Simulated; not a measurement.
# AgCl (Fm-3m): band gap by G0W0 on HSE06, part 2 of 2

Wanted: the gap of AgCl (Fm-3m) with a many-body correction, and the time that it takes.

HSE06, then G0W0 on it, plane waves, PAW. Known limits of the many-body steps: finite bands, screening cutoff and k mesh; no spin-orbit coupling in G0W0; d shells not analysed.

So far. Step 2 (HSE06 levels on the mesh and at listed points): Over mesh and listed points the gap is 2.429 eV, from k = (0.500, 0.500, 0.500) to k = Γ. The least direct gap found is 4.454 eV, at k = (0.037, 0.037, 0.075).

In doubt: masses and optical values from hybrid runs of this build are listed as unsure (step 3), which bears on the screening that GW takes from such a start; one-shot GW on d or f shells is unsure (step 3), so the values of those runs are not to be relied on.

## (3) One-shot GW

G0W0 replaces the xc potential by a self-energy built once from the orbitals of the start. Levels are corrected in the window of bands that the input names, at points of the mesh.

This step: G0W0 on HSE06, plane waves, PAW.

File input.yaml:

```yaml
crystal:
  lattice:
    - [0.0, 2.7985, 2.7985]
    - [2.7985, 0.0, 2.7985]
    - [2.7985, 2.7985, 0.0]
  atoms:
    - { symbol: Ag, position: [0.0, 0.0, 0.0] }
    - { symbol: Cl, position: [0.5, 0.5, 0.5] }
kpoints:
  mp_grid: { grid: [6, 6, 6] }
hamiltonian:
  xc: hse06
scf:
  occupations: { method: fixed }
gw:
  n_empty_bands: 130
  ecut_chi: 120
  qp_bands: [v2, c2]
  qp_kpoints: band_edges
  screening: { model: contour_deformation }
```

Launch:

```bash
$ dft run input.yaml --threads 3 --pin off --max-ram 92160MiB --backend cuda --events-out ev --progress --plain --runs-dir out --devices 1 --max-vram 13GiB  # rebuilt from the run's record
```

Numbers of over 12 decimals in the logs are rounded to 6 here.

Output:

```text
GPUs: using 1 of 1 available (devices: 1).
[...]
GPU FFT provider: cuFFT
GPU libraries: cuBLAS 13.8.2, cuFFT 12.4.0, cuSOLVER 12.3.4
Crystal: 2 atoms, lattice volume = 43.833 Å³
Basis set: ecut = 420 eV, 869 PW (Γ)
Bands: 17, of which v1, the nominal top of the filled ones, is band 13 counted from 1 (12 counted from 0)
Symmetry: 48 space group operations
[...]
k-points: 16 of 216
[...]
GPU buffer pool allocated for 19683 grid points (all kernels)
[...]
SCF iter   1: F=—  HF=-8670.896898 eV  |F-HF|=—  |Δ(HF+E_count)|=         —  Δρ=1.61e-3  dr2=8.57e-4  ethr=1.77e-3  ⟨swp⟩=7.5  Hψ=1218  notcnv=0
[...]
SCF iter   3: F=-8670.896822 eV  HF=-8670.896812 eV  |F-HF|=9.98e-6  |Δ(HF+E_count)|=   3.45e-5  Δρ=1.27e-4  dr2=2.76e-6  ethr=1.05e-8  ⟨swp⟩=2.2  Hψ=1361  notcnv=0
SCF 1 stopped early in 3 iterations: F = -8670.896822 eV  dr2 = 2.76e-6
[...]
GPU FFT provider: cuFFT
GPU libraries: cuBLAS 13.8.2, cuFFT 12.4.0, cuSOLVER 12.3.4
[...]
GPU buffer pool allocated for 19683 grid points (all kernels)
[...]
Frozen-core exchange: fock
SCF iter   1: F=—  HF=-8675.067551 eV  |F-HF|=—  |Δ(HF+E_count)|=         —  Δρ=9.36e-3  dr2=4.00e-2  ethr=1.06e-7  ⟨swp⟩=7.0  Hψ=1485  notcnv=0
[...]
SCF iter   6: F=-8675.064196 eV  HF=-8675.064196 eV  |F-HF|=1.80e-8  |Δ(HF+E_count)|=   1.54e-5  Δρ=2.90e-5  dr2=1.78e-6  ethr=1.06e-7  ⟨swp⟩=3.0  Hψ=771  notcnv=0
SCF 2 stopped early in 6 iterations: F = -8675.064196 eV  dr2 = 1.78e-6
[...]
hybrid outer 1: dexx = +9.156e-3 eV, tail = 1.75e-5 eV
GPU FFT provider: cuFFT
GPU libraries: cuBLAS 13.8.2, cuFFT 12.4.0, cuSOLVER 12.3.4
GPU buffer pool allocated for 19683 grid points (all kernels)
[...]
Frozen-core exchange: fock
SCF iter   1: F=—  HF=-8675.064230 eV  |F-HF|=—  |Δ(HF+E_count)|=         —  Δρ=4.95e-5  dr2=2.86e-7  ethr=3.37e-7  ⟨swp⟩=3.0  Hψ=715  notcnv=0
[...]
SCF iter   2: F=-8675.064230 eV  HF=-8675.064230 eV  |F-HF|=4.03e-9  |Δ(HF+E_count)|=   4.22e-8  Δρ=1.77e-5  dr2=5.61e-8  ethr=1.06e-9  ⟨swp⟩=3.1  Hψ=776  notcnv=0
SCF 3 converged in 2 iterations: F = -8675.064230 eV  dr2 = 5.61e-8
[...]
NSCF: frozen V_eff on 16 k-points
Exchange-term sweep: 0 of 16 (spin, k) points
Exchange-term sweep: 1 of 16 (spin, k) points
Exchange-term sweep: 2 of 16 (spin, k) points
Exchange-term sweep: 3 of 16 (spin, k) points
Exchange-term sweep: 4 of 16 (spin, k) points
Exchange-term sweep: 5 of 16 (spin, k) points
Exchange-term sweep: 6 of 16 (spin, k) points
Exchange-term sweep: 7 of 16 (spin, k) points
Exchange-term sweep: 8 of 16 (spin, k) points
Exchange-term sweep: 9 of 16 (spin, k) points
Exchange-term sweep: 10 of 16 (spin, k) points
Exchange-term sweep: 11 of 16 (spin, k) points
Exchange-term sweep: 12 of 16 (spin, k) points
Exchange-term sweep: 13 of 16 (spin, k) points
Exchange-term sweep: 14 of 16 (spin, k) points
Exchange-term sweep: 15 of 16 (spin, k) points
Exchange-term sweep: 16 of 16 (spin, k) points
G₀W₀ screening: q 1/16
[... further progress lines ...]
[...]
Free energy (F): -8675.064230 eV
Frozen-core exchange: fock
[...]
Internal energy: -8675.064230 eV  (E = F + TS)
E sigma→0 (E₀):  -8675.064230 eV
Fermi energy:    6.611718 eV
[...]
--- Band table (eV; the first three rows and the last of 16) ---
  k-point 0: bands = [... 9 lower, 3.8588, 4.5082, 4.5082, 4.5082, 9.0348, 18.9719]
  k-point 1: bands = [... 9 lower, 3.9389, 4.3851, 5.3302, 5.3302, 10.1362, 17.0544]
  k-point 2: bands = [... 9 lower, 4.1071, 4.5179, 6.2342, 6.2342, 11.8081, 15.3016]
  k-point 15: bands = [... 9 lower, 4.2766, 4.3083, 4.3940, 5.2349, 11.8438, 15.8974]
  guard bands above this table: 2 of the run's 17 bands. The solve was not asked for them (output.publish_guard_bands: true or output.eigenvalues: true publishes all)
--- G₀W₀: contour deformation, 7 samples at zero and on the imaginary axis and 4 off it, 216 q-points, 130 empty bands' worth ---
  eigenvalues of the whole cell's RPA ε∞ on this k-mesh (on a slab, of 1 + 4πα/V) = 3.6512, 3.6512, 3.6512; static W/v taken at q = 0 is 0.273886
  bands read: the sum over 143 bands ends inside a degenerate multiplet in 3 slots, whose members it reads at an even weight; the widest, k=0: bands 143 to 145 (counted from 1) at 1/3 each
  gw.qp_kpoints: band_edges: 10 of 16 stored k-points solved, in 1 pass; an edge of the gap read off the rows below is read off those points alone
    valence top: of the k-points left out ik 11 came nearest to being solved in a further pass, in band 13 (counted from 1, as in the quasiparticle table): it holds the edge there only if its correction is more favourable than any solved in that band by at least 0.624 eV; those differ by 0.151 eV
    conduction bottom: of the k-points left out ik 4 came nearest to being solved in a further pass, in band 14 (counted from 1, as in the quasiparticle table): it holds the edge there only if its correction is more favourable than any solved in that band by at least 1.480 eV; those differ by 0.204 eV
    ik  band        ε_KS         Σx   Σc(E_QP)       V_xc       Z   E_QP_lin       E_QP  E_QP is
     0    12      4.5082   -20.9347     2.7935   -17.7335  0.7817     4.0982     4.1005  root
     0    13      4.5082   -20.9347     2.7935   -17.7335  0.7817     4.0982     4.1005  root
     0    14      9.0348    -7.6445    -3.7719   -11.5916  0.8430     9.2102     9.2100  root
     0    15     18.9719    -7.3973    -4.2895   -12.1065  0.8138    19.3937    19.3916  root
     1    12      5.3302   -26.6807     3.3453   -22.9993  0.7888     4.9928     4.9941  root
     1    13      5.3302   -26.6807     3.3453   -22.9993  0.7888     4.9928     4.9941  root
     1    14     10.1362    -8.4378    -3.7620   -12.4369  0.8360    10.3736    10.3731  root
     1    15     17.0544    -6.2991    -4.2291   -10.7911  0.8189    17.3182    17.3174  root
     2    12      6.2342   -28.6394     3.3522   -25.0052  0.7964     5.9514     5.9522  root
     2    13      6.2342   -28.6394     3.3522   -25.0052  0.7964     5.9514     5.9522  root
     2    14     11.8081    -7.5713    -3.8810   -11.6904  0.8338    12.0467    12.0462  root
     2    15     15.3016    -7.2942    -4.4938   -12.0869  0.8077    15.6017    15.6006  root
     3    12      6.6117   -29.3865     3.3478   -25.7825  0.7992     6.3547     6.3554  root
     3    13      6.6117   -29.3865     3.3478   -25.7825  0.7992     6.3547     6.3554  root
     3    14     12.3306    -5.3699    -3.7381    -9.2499  0.8452    12.4725    12.4723  root
     3    15     14.9355    -9.4579    -4.9535   -14.8047  0.7862    15.3318    15.3288  root
     6    12      5.9994   -29.4760     3.5242   -25.6579  0.7957     5.7044     5.7054  root
     6    13      6.1104   -28.9987     3.4405   -25.2695  0.7959     5.8208     5.8217  root
     6    14     12.9088    -7.2542    -4.0653   -11.5995  0.8302    13.1895    13.1888  root
     6    15     13.9965    -7.1726    -4.2400   -11.7227  0.8228    14.3077    14.3066  root
     7    12      5.4873   -29.2510     3.6231   -25.3108  0.7913     5.1690     5.1702  root
     7    13      6.5512   -29.3842     3.3666   -25.7572  0.7989     6.2901     6.2908  root
     7    14     12.9763    -7.6324    -3.9842   -11.8813  0.8276    13.2417    13.2410  root
     7    15     14.2277    -7.3596    -4.4273   -12.1243  0.8179    14.5665    14.5651  root
     8    12      4.8101   -27.6513     3.5975   -23.6978  0.7849     4.4525     4.4541  root
     8    13      6.2275   -28.4315     3.3252   -24.8237  0.7964     5.9441     5.9450  root
     8    14     11.4595    -8.8648    -3.8900   -13.0460  0.8285    11.7514    11.7507  root
     8    15     16.1248    -6.3473    -4.4815   -11.1082  0.8116    16.4051    16.4042  root
     9    12      4.6206   -30.4778     4.0275   -26.1066  0.7835     4.2753     4.2769  root
     9    13      5.0313   -31.5531     4.0388   -27.2013  0.7872     4.7170     4.7182  root
     9    14     11.4647    -8.4560    -4.0615   -12.8631  0.8321    11.8113    11.8103  root
     9    15     15.7182    -6.8883    -4.3816   -11.5136  0.8066    15.9627    15.9618  root
    10    12      4.9550   -31.3896     4.1057   -26.9707  0.7847     4.6405     4.6418  root
    10    13      5.0307   -29.0119     3.7638   -24.9137  0.7861     4.6948     4.6963  root
    10    14     11.4842    -7.5952    -4.1708   -12.1046  0.8346    11.8238    11.8229  root
    10    15     15.6369    -7.2402    -4.0003   -11.5180  0.8222    15.9154    15.9145  root
    12    12      4.3081   -35.5698     4.8034   -30.4452  0.7806     3.9854     3.9869  root
    12    13      4.3622   -35.7469     4.9020   -30.5687  0.7749     4.0848     4.0860  root
    12    14     10.6851    -7.1580    -4.1244   -11.5925  0.8401    10.9960    10.9952  root
    12    15     16.0240    -8.0767    -3.6783   -12.0923  0.8324    16.3625    16.3613  root
```

It took 42 s on 1 × NVIDIA H100 80GB HBM3 (shared by 6 runs) with 3 threads of AMD EPYC 7R13 (Zen 3), shared host; peak memory 1.4 GiB.

This step gave:

| Item | Value |
| --- | --- |
| bands summed | 143 |
| RPA ε∞ on this mesh (eigenvalues) | 3.651, 3.651, 3.651 |
| plane waves in the screening matrix | 137 |
| q-points in the mesh | 216 |
| G0W0 gap over the corrected points | 2.855 eV |
| k of the valence top | 0, 0, -0.5 |
| k of the conduction bottom | 0, 0, 0 |
| starting gap on the mesh | 2.423 eV |
| Z at the valence top | 0.7992 |
| Z at the conduction bottom | 0.8430 |
| least direct G0W0 gap over the corrected points | 5.109 eV |

Over 10 of 16 irreducible mesh points the G0W0 gap is 2.855 eV, from k = (0.000, 0.000, -0.500) to k = Γ. The HSE06 gap of this run on the mesh is 2.423 eV. The two states that bound the G0W0 gap lie that far apart at the start, so the correction of the gap is 2.855 − 2.423 = +0.432 eV. The start of this run differs from the step before in mesh (4×4×4 and 6×6×6).

Labels follow the order of the start: v1 is the top filled band, c1 the lowest empty one; levels that stay degenerate share a row, the window can cut a multiplet, doubted levels are not marked in this list, bands outside the window were not corrected, and the list may be a part of the corrected levels. The levels before and after the correction (eV, zero at the valence-band top of each column):

```
       conduction bottom  valence top
HSE06               2.42         0.00
 G0W0               2.85         0.00
```

```
                  level  occupation  energy (eV)
HSE06           Γ v2-v1           2       -2.103
HSE06              Γ c1           0        2.423
HSE06              Γ c2           0       12.360
HSE06  (0 0 -0.5) v2-v1           2        0.000
HSE06     (0 0 -0.5) c1           0        5.719
HSE06     (0 0 -0.5) c2           0        8.324
 G0W0           Γ v2-v1           2       -2.255
 G0W0              Γ c1           0        2.855
 G0W0              Γ c2           0       13.036
 G0W0  (0 0 -0.5) v2-v1           2        0.000
 G0W0     (0 0 -0.5) c1           0        6.117
 G0W0     (0 0 -0.5) c2           0        8.973
```

The parts of the quasiparticle energy for the two states that bound the G0W0 gap, in eV on the run's own scale (QP = start + Σx + Σc − Vxc, with Σc at the quasiparticle energy):

```
             edge                       k  band  start       Σx      Σc      Vxc      Z     QP
      valence top  (0.000, 0.000, -0.500)    12  6.612  −29.387   3.348  −25.782  0.799  6.355
conduction bottom                       Γ    14  9.035   −7.644  −3.772  −11.592  0.843  9.210
```

For a hybrid start, Vxc holds its share of exact exchange.

## (4) The runs together

Each gap is the least one over the points named; times are wall times on shared hosts, not benchmarks. A G0W0 time includes the run's own self-consistent start. Runs with listed points see these and the mesh alone, so an edge that moves elsewhere is missed. Symmetry makes (0.500, 0.500, 0.500) and (0.000, 0.000, -0.500) one point.

```
     level   mesh       files, cutoff  bands summed, screening                            points  gap (eV)             valence top  conduction bottom  least direct gap (eV)  time
     HSE06  4×4×4  soft_2 PAW, 420 eV                        -            mesh and listed points     2.429   (0.500, 0.500, 0.500)                  Γ                  4.454  15 s
G0W0@HSE06  6×6×6  soft_2 PAW, 420 eV              143, 120 eV  10 of 16 irreducible mesh points     2.855  (0.000, 0.000, -0.500)                  Γ                  5.109  42 s
```

## (5) Summary of results

| Property | Result |
| --- | --- |
| HSE06 gap over mesh and listed points | 2.429 eV, from k = (0.500, 0.500, 0.500) to k = Γ |
| G0W0@HSE06 gap over 10 of 16 irreducible mesh points | 2.855 eV, from k = (0.000, 0.000, -0.500) to k = Γ |
| GW settings | 6×6×6 mesh, 130 empty bands, screening to 120 eV |
| known limits | finite bands, screening cutoff and k mesh; no spin-orbit coupling in G0W0; d shells not analysed |

**Reading.** Over 10 of 16 irreducible mesh points the G0W0 gap is 2.855 eV, from k = (0.000, 0.000, -0.500) to k = Γ. The HSE06 gap of this run on the mesh is 2.423 eV. The two states that bound the G0W0 gap lie that far apart at the start, so the correction of the gap is 2.855 − 2.423 = +0.432 eV. The valence state moves by 6.355 − 6.612 = −0.257 eV and the conduction state by 9.210 − 9.035 = +0.175 eV, on the run's own scale; how far single levels stand from their limit in bands is not shown. Both edges that HSE06 shows over mesh and listed points lie at k points where levels were corrected. Levels at other points were not corrected, so a lower G0W0 gap elsewhere in the zone is not ruled out. No second run with other bands and screening cutoff is shown, so the distance to the basis limit is not known. On another start, G0W0@PBE runs of this series (6×6×6 mesh, soft_2 PAW; not shown as steps) give 1.970 eV with 59 bands and 60 eV, 2.073 eV with 143 bands and 120 eV and 2.118 eV with 294 bands and 200 eV. G0W0 on other starts in this series, not shown as steps and not all at these settings: 2.073 eV on PBE (6×6×6, soft_2 PAW, 143 bands, 120 eV) and 1.983 eV on LDA (6×6×6, soft_2 PAW, 143 bands, 120 eV). Two runs of this series at another level, not shown as steps, test spin-orbit coupling. PBE+SOC against PBE: 0.878 − 0.920 = −0.042 eV, with the same mesh, set of files (read in its fully relativistic form for the spin-orbit run) and cutoff, and both edges at the same k points. The spin-orbit run sees mesh and listed points alone, so its gap is an upper bound: the coupling can move an edge off these points, and the change over the zone, its sign included where it is small, is not known. What spin-orbit coupling does to the G0W0 levels was not computed, so no sum with the G0W0 gap is formed. The G0W0 runs are scalar-relativistic. One-shot GW is known to converge slowly in bands for compounds with shallow d shells. The cell holds Ag; the filling of the d shell and its place against the gap were not analysed here. No pair of G0W0 runs that differ in the mesh alone is shown (6×6×6 is a supercell whose nearest images lie 24 Å apart), so the error from the mesh is not known here. G0W0 is shown with one set of atomic data (soft_2 PAW), so the error from the files is not known here.

[Paths, hosts, dates, memory and timing lines, banners, echoed tables and standing remarks are left out of the program output.]

[Logs are printed without paths, hosts, clocks, repeated set-up lines and the standing remarks that a program may print on its own settings, such as how far it seeks lower states.]

[Runs of the session that timed out or met a known fault of the program may be left out.]

[Cells called generated may have been cut or substituted from an entry of the Crystallography Open Database or the Materials Project.]

[Hosts, paths, dates, database ids (printed as entryN), source tags and the programs' standing remarks are cut or masked in the printed files.]

[Where an RPA ε∞ is given, it is that of the G0W0 mesh and is not shown converged in it. Names of k-points follow the symmetry that the program found, which can be lower than the space group named. Band edges on a path are those of the sampled points; other points can move an edge, and change direct to indirect where valleys lie close.]

[Hybrid gaps are those of their k-mesh and are not shown converged in it.]
